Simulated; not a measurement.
# Angle-resolved view of trilayer T-SnS2, part 3 of 3

How far below the vacuum do the levels of trilayer T-SnS2 lie, and where along the normal do they sit?

DFT, PBEsol, plane-wave PAW, default files, scalar-relativistic (the session's first sound run).

So far, ionisation potential, upper face (eV): step 2 (relaxation) 6.55; step 3 (layer-resolved bands, DOS and potential) 6.49.

### 4. With spin–orbit coupling

This step: DFT, PBEsol, plane-wave PAW, default files, with spin-orbit coupling.

Spin–orbit coupling splits and shifts levels of heavy atoms, so the bands are solved again with spinors.

Contents of input.yaml:

```yaml
crystal:
  lattice:
    - [3.6389999998, 0.0, 0.0]
    - [-1.8194999999, 3.1514664442, 0.0]
    - [0.0, 0.0, 29.67]
  atoms:
    - { symbol: S, position: [0.3333333333, 0.6666666667, 0.7367911887] }
    - { symbol: Sn, position: [0.0, 0.0, 0.6872045169] }
    - { symbol: S, position: [0.6666666667, 0.3333333333, 0.6376525056] }
    - { symbol: S, position: [0.3333333333, 0.6666666667, 0.5494907503] }
    - { symbol: Sn, position: [0.0, 0.0, 0.5] }
    - { symbol: S, position: [0.6666666667, 0.3333333333, 0.4505092497] }
    - { symbol: S, position: [0.3333333333, 0.6666666667, 0.3623474944] }
    - { symbol: Sn, position: [0.0, 0.0, 0.3127954831] }
    - { symbol: S, position: [0.6666666667, 0.3333333333, 0.2632088113] }
kpoints:
  mp_grid: { grid: [12, 12, 1] }
  band_path:
    path:
      - [0.3333333333333, 0.3333333333333, 0.0]
      - [0.0, 0.0, 0.0]
      - [0.5, 0.0, 0.0]
      - [0.3333333333333, 0.3333333333333, 0.0]
    npoints: 20
scf:
  occupations: { method: fermi_dirac, width: 0.02 }
  n_extra_bands: 24
hamiltonian:
  xc: pbesol
  pseudopotentials: { kind: paw_fr }
output:
  forces: true
  write_potential: true
  volumetric_format: []
  fatbands: true
magnetization:
  noncollinear: true
  spin_orbit: true
```

Run with:

```sh
dft run input.yaml --threads 4 --pin off --max-ram 10240MiB --backend cpu --events-out ev --progress --plain --runs-dir out
```

Numbers of over 12 decimals in the logs are rounded to 6 here.

The program printed:

```text
[...]
non-collinear run that drives no moment, with spin-orbit: no starting moment large enough to seed its density (crystal.atoms[].spin), no starting occupations that ask for one, no magnetisation constraint and no magnetic field, so the semilocal B_xc is pinned to zero
Crystal: 9 atoms, lattice volume = 340.261 Å³
Basis set: ecut = 420 eV, 6543 PW (Γ), exchange–correlation on 50×50×400 points (8 copies of the dense FFT grid, shifted against one another)
Bands: 102, of which v1, the nominal top of the filled ones, is band 78 counted from 1 (77 counted from 0)
Symmetry: 12 space group operations + 12 with time reversal
[...]
k-points: 19 of 144
Projection manifold: j_resolved (fully-relativistic pseudo-atomic orbitals)
[...]
SCF iter   1: F=—  HF=-23170.040705 eV  |F-HF|=—  |Δ(HF+E_count)|=         —  Δρ=3.05e-2  dr2=4.37e0  dr2_m=0.00e0 (ungated)  ethr=3.10e-3  |M|=0.00e0 ∫|m|=0.00e0 μB  |m|>n=0.0e0 m-floor=0.0e0 τ_xc=0.0e0  β_m=0.30  ⟨swp⟩=8.3  Hψ=5234  notcnv=0  defer=84
[...]
spin=Noncollinear: Resta preconditioning applied to the charge; magnetization (m_x, m_y, m_z) channels mix plain (no charge-response kernel on spin).
SCF iter   2: F=—  HF=-23169.022572 eV  |F-HF|=—  |Δ(HF+E_count)|=    1.02e0  Δρ=1.93e-2  dr2=1.27e0  dr2_m=0.00e0 (ungated)  ethr=3.10e-3  |M|=0.00e0 ∫|m|=0.00e0 μB  |m|>n=0.0e0 m-floor=0.0e0 τ_xc=0.0e0  β_m=0.47  ⟨swp⟩=3.0  Hψ=1581  notcnv=0  defer=342
[...]
SCF iter  10: F=-23168.697437 eV  HF=-23168.697437 eV  |F-HF|=2.87e-9  |Δ(HF+E_count)|=  7.28e-10  Δρ=1.10e-6  dr2=5.63e-9  dr2_m=0.00e0 (ungated)  ethr=1.28e-10  |M|=0.00e0 ∫|m|=0.00e0 μB  |m|>n=0.0e0 m-floor=0.0e0 τ_xc=0.0e0  ⟨swp⟩=21.2  Hψ=9072  notcnv=0
SCF 1 converged in 10 iterations: F = -23168.697437 eV  dr2 = 5.63e-9
[...]
SCF converged after 10 iterations
Magnetization: |M| = 0.0000 μB,  M = (+0.0000, +0.0000, +0.0000) μB
Absolute magnetization: 0.0000 μB (∫|m|)
  site 0: m = (+0.0000, +0.0000, +0.0000) μB, |m| = 0.0000 μB  (R = 1.06 Å)
  site 1: m = (+0.0000, +0.0000, +0.0000) μB, |m| = 0.0000 μB  (R = 1.06 Å)
  site 2: m = (+0.0000, +0.0000, +0.0000) μB, |m| = 0.0000 μB  (R = 1.06 Å)
  site 3: m = (+0.0000, +0.0000, +0.0000) μB, |m| = 0.0000 μB  (R = 1.06 Å)
  site 4: m = (+0.0000, +0.0000, +0.0000) μB, |m| = 0.0000 μB  (R = 1.06 Å)
  site 5: m = (+0.0000, +0.0000, +0.0000) μB, |m| = 0.0000 μB  (R = 1.06 Å)
  site 6: m = (+0.0000, +0.0000, +0.0000) μB, |m| = 0.0000 μB  (R = 1.06 Å)
  site 7: m = (+0.0000, +0.0000, +0.0000) μB, |m| = 0.0000 μB  (R = 1.06 Å)
  site 8: m = (+0.0000, +0.0000, +0.0000) μB, |m| = 0.0000 μB  (R = 1.06 Å)
Free energy (F): -23168.697437 eV
[...]
Internal energy: -23168.697437 eV  (E = F + TS)
E sigma→0 (E₀):  -23168.697437 eV
Fermi energy:    1.983842 eV
[...]
--- Forces (eV/Å), atoms counted from 1 ---
  atom   1  S      0.00000000     0.00000000     0.06518521
  atom   2  Sn     0.00000000    -0.00000000     0.07678437
  atom   3  S      0.00000000    -0.00000000     0.02413124
  atom   4  S     -0.00000000     0.00000000     0.00095459
  atom   5  Sn    -0.00000000     0.00000000     0.00000000
  atom   6  S     -0.00000000    -0.00000000    -0.00095459
  atom   7  S      0.00000000     0.00000000    -0.02413124
  atom   8  Sn    -0.00000000     0.00000000    -0.07678437
  atom   9  S      0.00000000    -0.00000000    -0.06518521
  max |Σ_I F_I| component: 1.91e-17 eV/Å
--- Band table (eV; the first three rows and the last of 19) ---
  k-point 0: bands = [... 74 lower, 1.0302, 1.0302, 1.1229, 1.1229, 3.2453, 3.2453, 3.7806, 3.7806, ... 20 higher]
  k-point 1: bands = [... 74 lower, 1.0894, 1.0894, 1.2396, 1.2396, 3.6870, 3.6870, 3.9952, 3.9952, ... 20 higher]
  k-point 2: bands = [... 74 lower, 1.1383, 1.1383, 1.2687, 1.2687, 3.8180, 3.8180, 4.0506, 4.0506, ... 20 higher]
  k-point 18: bands = [... 74 lower, 0.8954, 0.8954, 0.9094, 0.9094, 3.1354, 3.1354, 3.7028, 3.7028, ... 20 higher]
```

Elapsed: 4.5 min, on 4 threads of Arm Neoverse V2, shared host; peak memory 3.1 GiB.

Numbers from this step:

| Property | Result |
| --- | --- |
| free energy | -23168.6974 eV |
| Fermi energy | 1.984 eV |
| gap on the k-mesh | 1.303 eV |
| gap on the path | 1.284 eV |
| least direct gap on the path | 1.656 eV |
| valence top on path | 0.009 eV |
| ionisation potential, upper face | 6.484 eV |
| upper vacuum level less the lowest empty level (Kohn–Sham affinity) | 5.181 eV |
| ionisation potential, lower face | 6.484 eV |

The electronic bands at the labelled points (eV, zero at the valence-band maximum; v1 is the highest filled band, c1 the lowest empty one):

| point | v4 | v3 | v2 | v1 | c1 | c2 | c3 | c4 |
| --- | --- | --- | --- | --- | --- | --- | --- | --- |
| K | -0.43 | -0.43 | -0.42 | -0.42 | 1.81 | 1.81 | 2.38 | 2.38 |
| halfway | -0.27 | -0.27 | -0.14 | -0.14 | 2.59 | 2.59 | 2.64 | 2.64 |
| Γ | -0.30 | -0.30 | -0.20 | -0.20 | 1.92 | 1.92 | 2.45 | 2.45 |
| halfway | -0.23 | -0.23 | -0.18 | -0.18 | 1.97 | 1.97 | 2.33 | 2.33 |
| M | -0.57 | -0.57 | -0.37 | -0.37 | 1.30 | 1.30 | 1.34 | 1.34 |
| halfway | -0.58 | -0.58 | -0.41 | -0.41 | 1.95 | 1.95 | 2.11 | 2.11 |
| K | -0.43 | -0.43 | -0.42 | -0.42 | 1.81 | 1.81 | 2.38 | 2.38 |

Side by side:

| quantity | this run | base run | difference |
| --- | --- | --- | --- |
| ionisation potential, upper face (eV) | 6.4839 | 6.4875 | -0.00360 |
| upper vacuum level less the lowest empty level (Kohn–Sham affinity) (eV) | 5.1808 | 5.1867 | -0.00590 |
| gap on the k-mesh (eV) | 1.3031 | 1.3008 | 0.00225 |

On this path the gap is indirect, 1.28 eV, with the valence top between K and Γ and the conduction bottom between Γ and M. The least direct gap is 1.66 eV.

### 5. Other settings

This step: DFT, PBEsol, plane-wave PAW, default files, scalar-relativistic; changed: scf.lower_state_search = "light", basis.ecutrho_ratio = 6.

Some settings are changed to see whether the read-outs move.

input.yaml: that of step 4 with these lines changed.

```diff
@@ -17,15 +17,9 @@
   mp_grid: { grid: [12, 12, 1] }
-  band_path:
-    path:
-      - [0.3333333333333, 0.3333333333333, 0.0]
-      - [0.0, 0.0, 0.0]
-      - [0.5, 0.0, 0.0]
-      - [0.3333333333333, 0.3333333333333, 0.0]
-    npoints: 20
 scf:
   occupations: { method: fermi_dirac, width: 0.02 }
-  n_extra_bands: 24
+  n_extra_bands: 12
+  lower_state_search: light
 hamiltonian:
   xc: pbesol
-  pseudopotentials: { kind: paw_fr }
+  pseudopotentials: { kind: paw }
 output:
@@ -34,5 +28,8 @@
   volumetric_format: []
-  fatbands: true
-magnetization:
-  noncollinear: true
-  spin_orbit: true
+  dos:
+    projected: true
+    de: 0.05
+    e_range: [-30, 12]
+    method: { smearing: { sigma: 0.12, scheme: gaussian } }
+basis:
+  ecutrho_ratio: 6
```

The program printed:

```text
[...]
Crystal: 9 atoms, lattice volume = 340.261 Å³
Basis set: ecut = 420 eV, 6543 PW (Γ), exchange–correlation on 60×60×486 points (8 copies of the dense FFT grid, shifted against one another)
Bands: 51, of which v1, the nominal top of the filled ones, is band 39 counted from 1 (38 counted from 0)
Symmetry: 12 space group operations
[...]
k-points: 19 of 144
[...]
SCF iter   1: F=—  HF=-23162.428819 eV  |F-HF|=—  |Δ(HF+E_count)|=         —  Δρ=3.82e-3  dr2=8.13e-2  ethr=1.77e-3  ⟨swp⟩=10.6  Hψ=5310  notcnv=0  defer=14
[...]
SCF iter   9: F=-23162.402656 eV  HF=-23162.402656 eV  |F-HF|=1.44e-8  |Δ(HF+E_count)|=   1.69e-8  Δρ=1.43e-6  dr2=1.71e-8  ethr=1.28e-10  ⟨swp⟩=9.6  Hψ=6390  notcnv=0
SCF 1 converged in 9 iterations: F = -23162.402656 eV  dr2 = 1.71e-8
[...]
SCF converged after 9 iterations
Free energy (F): -23162.402656 eV
[...]
Internal energy: -23162.402656 eV  (E = F + TS)
E sigma→0 (E₀):  -23162.402656 eV
Fermi energy:    1.981068 eV
[...]
--- Forces (eV/Å), atoms counted from 1 ---
  atom   1  S      0.00000000     0.00000000     0.06937419
  atom   2  Sn     0.00000000    -0.00000000     0.07688876
  atom   3  S     -0.00000000    -0.00000000     0.02023250
  atom   4  S      0.00000000     0.00000000     0.00482909
  atom   5  Sn     0.00000000     0.00000000     0.00000000
  atom   6  S      0.00000000    -0.00000000    -0.00482909
  atom   7  S      0.00000000     0.00000000    -0.02023250
  atom   8  Sn    -0.00000000     0.00000000    -0.07688876
  atom   9  S      0.00000000    -0.00000000    -0.06937419
  max |Σ_I F_I| component: 3.64e-17 eV/Å
--- Band table (eV; the first three rows and the last of 19) ---
  k-point 0: bands = [... 35 lower, 0.9434, 1.0068, 1.0068, 1.1149, 3.2411, 3.7775, 4.2959, 4.7259, ... 8 higher]
  k-point 1: bands = [... 35 lower, 0.8784, 1.0117, 1.0893, 1.2348, 3.6832, 3.9924, 4.2687, 5.1299, ... 8 higher]
  k-point 2: bands = [... 35 lower, 0.8553, 1.0275, 1.1424, 1.2638, 3.8188, 4.0505, 4.2537, 5.6048, ... 8 higher]
  k-point 18: bands = [... 35 lower, 0.3510, 0.3510, 0.9029, 0.9029, 3.1326, 3.7002, 4.2610, 6.6274, ... 8 higher]
```

The job ended after 6.9 s (4 threads; peak memory 0.98 GiB).

This step gave:

| Quantity | Value |
| --- | --- |
| free energy | -23162.4027 eV |
| Fermi energy | 1.981 eV |
| gap on the k-mesh | 1.301 eV |
| ionisation potential, upper face | 6.487 eV |
| upper vacuum level less the lowest empty level (Kohn–Sham affinity) | 5.187 eV |
| ionisation potential, lower face | 6.487 eV |

The DOS has structure finer than the step of the table below, so its rows give means over 1 eV, whole bins alone (the curve runs from -22.9 to 4.88 eV). Peaks (eV: height): total -20.9: 113, -11.3: 13.8; S 3p -2.7: 5.83, -1.3: 7.80, -0.4: 12.0, 2.4: 2.96; S 3s -11.3: 11.9; Sn 5p -12.0: 1.46, -4.4: 1.51, -2.7: 1.70, 3.9: 0.550; Sn 5s -7.0: 2.60, -6.5: 1.40, 2.0: 1.55, 2.4: 1.85.

The DOS by E, zero at the valence-band maximum; means over each step; values in states/eV/cell:

| E (eV) | total | S 3p | S 3s | Sn 5p | Sn 5s | Sn 4d |
| --- | --- | --- | --- | --- | --- | --- |
| -22 | 0 | 0 | 0 | 0 | 0 | 0 |
| -21 | 30.0 | 0.0911 | 0.0691 | 0.0116 | 0.00168 | 29.8 |
| -20 | 5.3e-4 | 0 | 0 | 0 | 0 | 5.2e-4 |
| -19 | 0 | 0 | 0 | 0 | 0 | 0 |
| -18 | 0 | 0 | 0 | 0 | 0 | 0 |
| -17 | 0 | 0 | 0 | 0 | 0 | 0 |
| -16 | 0 | 0 | 0 | 0 | 0 | 0 |
| -15 | 0 | 0 | 0 | 0 | 0 | 0 |
| -14 | 0.830 | 0.0403 | 0.475 | 0.0682 | 0.244 | 6.3e-4 |
| -13 | 2.23 | 0.109 | 1.31 | 0.410 | 0.392 | 0.00305 |
| -12 | 5.01 | 0.0909 | 3.68 | 1.05 | 0.155 | 0.0241 |
| -11 | 3.92 | 0.0444 | 3.36 | 0.360 | 0.0958 | 0.0490 |
| -10 | 0 | 0 | 0 | 0 | 0 | 0 |
| -9 | 0 | 0 | 0 | 0 | 0 | 0 |
| -8 | 0.0165 | 0.00626 | 3.3e-4 | 1.1e-5 | 0.00973 | 0 |
| -7 | 3.15 | 1.20 | 0.310 | 0.0123 | 1.60 | 0.00458 |
| -6 | 2.13 | 0.833 | 0.482 | 0.00930 | 0.794 | 0.00196 |
| -5 | 2.23 | 1.23 | 0.295 | 0.476 | 0.199 | 0.00229 |
| -4 | 4.27 | 2.80 | 0.210 | 1.17 | 0.0256 | 0.00842 |
| -3 | 6.00 | 4.36 | 0.211 | 1.28 | 0.0662 | 0.00906 |
| -2 | 5.48 | 4.40 | 0.163 | 0.800 | 0.0393 | 0.0117 |
| -1 | 8.87 | 8.19 | 0.102 | 0.369 | 0.0506 | 0.0376 |
| 0 | 3.85 | 3.71 | 0.0292 | 0.0327 | 0.00694 | 0.0178 |
| 1 | 0.280 | 0.149 | 0.00582 | 0.00448 | 0.0989 | 2.5e-4 |
| 2 | 3.77 | 2.08 | 0.0492 | 0.122 | 1.30 | 0.00215 |
| 3 | 1.97 | 1.06 | 0.0400 | 0.0907 | 0.696 | 7.5e-4 |
| 4 | 1.05 | 0.140 | 0.163 | 0.588 | 0.00427 | 1.5e-4 |

The two runs compared:

| quantity | this run | base run | difference |
| --- | --- | --- | --- |
| gap on the k-mesh (eV) | 1.3008 | 1.3008 | 8.2e-6 |

The ionisation potential, upper vacuum level less the lowest empty level (Kohn–Sham affinity) and gap on the k-mesh move by 0.00 eV at most against the base run, and the converged energy is the same to the last digits.

### 6. What came out

* ionisation potential: 6.49 eV
* electron affinity (Kohn–Sham): 5.19 eV

The valence top of trilayer T-SnS2 lies 6.49 eV below the vacuum and the lowest empty level 5.19 eV without spin–orbit coupling (6.48 and 5.18 eV with it). The gap on the path is indirect, from a point between K and Γ to a point between Γ and M; with spin–orbit coupling it is indirect, from a point between K and Γ to a point between Γ and M, 1.28 eV. At 21.2 eV the valence spectrum has its highest listed peaks within 9.85 eV at 0.5 eV (S 3p), 1.9 eV (S 3p), 2.6 eV (S 3p) and 4.3 eV (S 3p). At 1486.7 eV the valence spectrum has its highest listed peaks within 13 eV at 0.5 eV (S 3p), 2.6 eV (S 3p), 7.0 eV (Sn 5s) and 11.4 eV (S 3s), and the deeper Sn 4d line at 20.9 eV is higher still (without the spin–orbit splitting that a measurement shows). The shell named is the one with most of the intensity, cross sections included, not always the one with most states there. In the main run, from 1486.7 eV towards hard X-rays the S 3s share grows by 10 points, as its cross section falls more slowly with photon energy than those of the shells it gains on. With spin-orbit coupling on, the ionisation potential stays within 0.02 eV. The in-plane lattice is the parent's, not this functional's own, and band edges are sensitive to such strain. Semilocal functionals put filled localised shells such as Sn 4d too near the top of the filled states. The affinity uses the Kohn–Sham gap, which is too small, so the true affinity is lower and the true ionisation potential usually higher.

[Logs are printed without paths, hosts, clocks, repeated set-up lines and the standing remarks that a program may print on its own settings, such as how far it seeks lower states.]

[Hosts, paths, dates, database ids (printed as entryN), source tags and the programs' standing remarks are cut or masked in the printed files.]

[Maps of the electrostatic potential energy from the program leave out the sawtooth potential of an applied field or a dipole correction, so their vacuum need not be flat; work functions include it.]
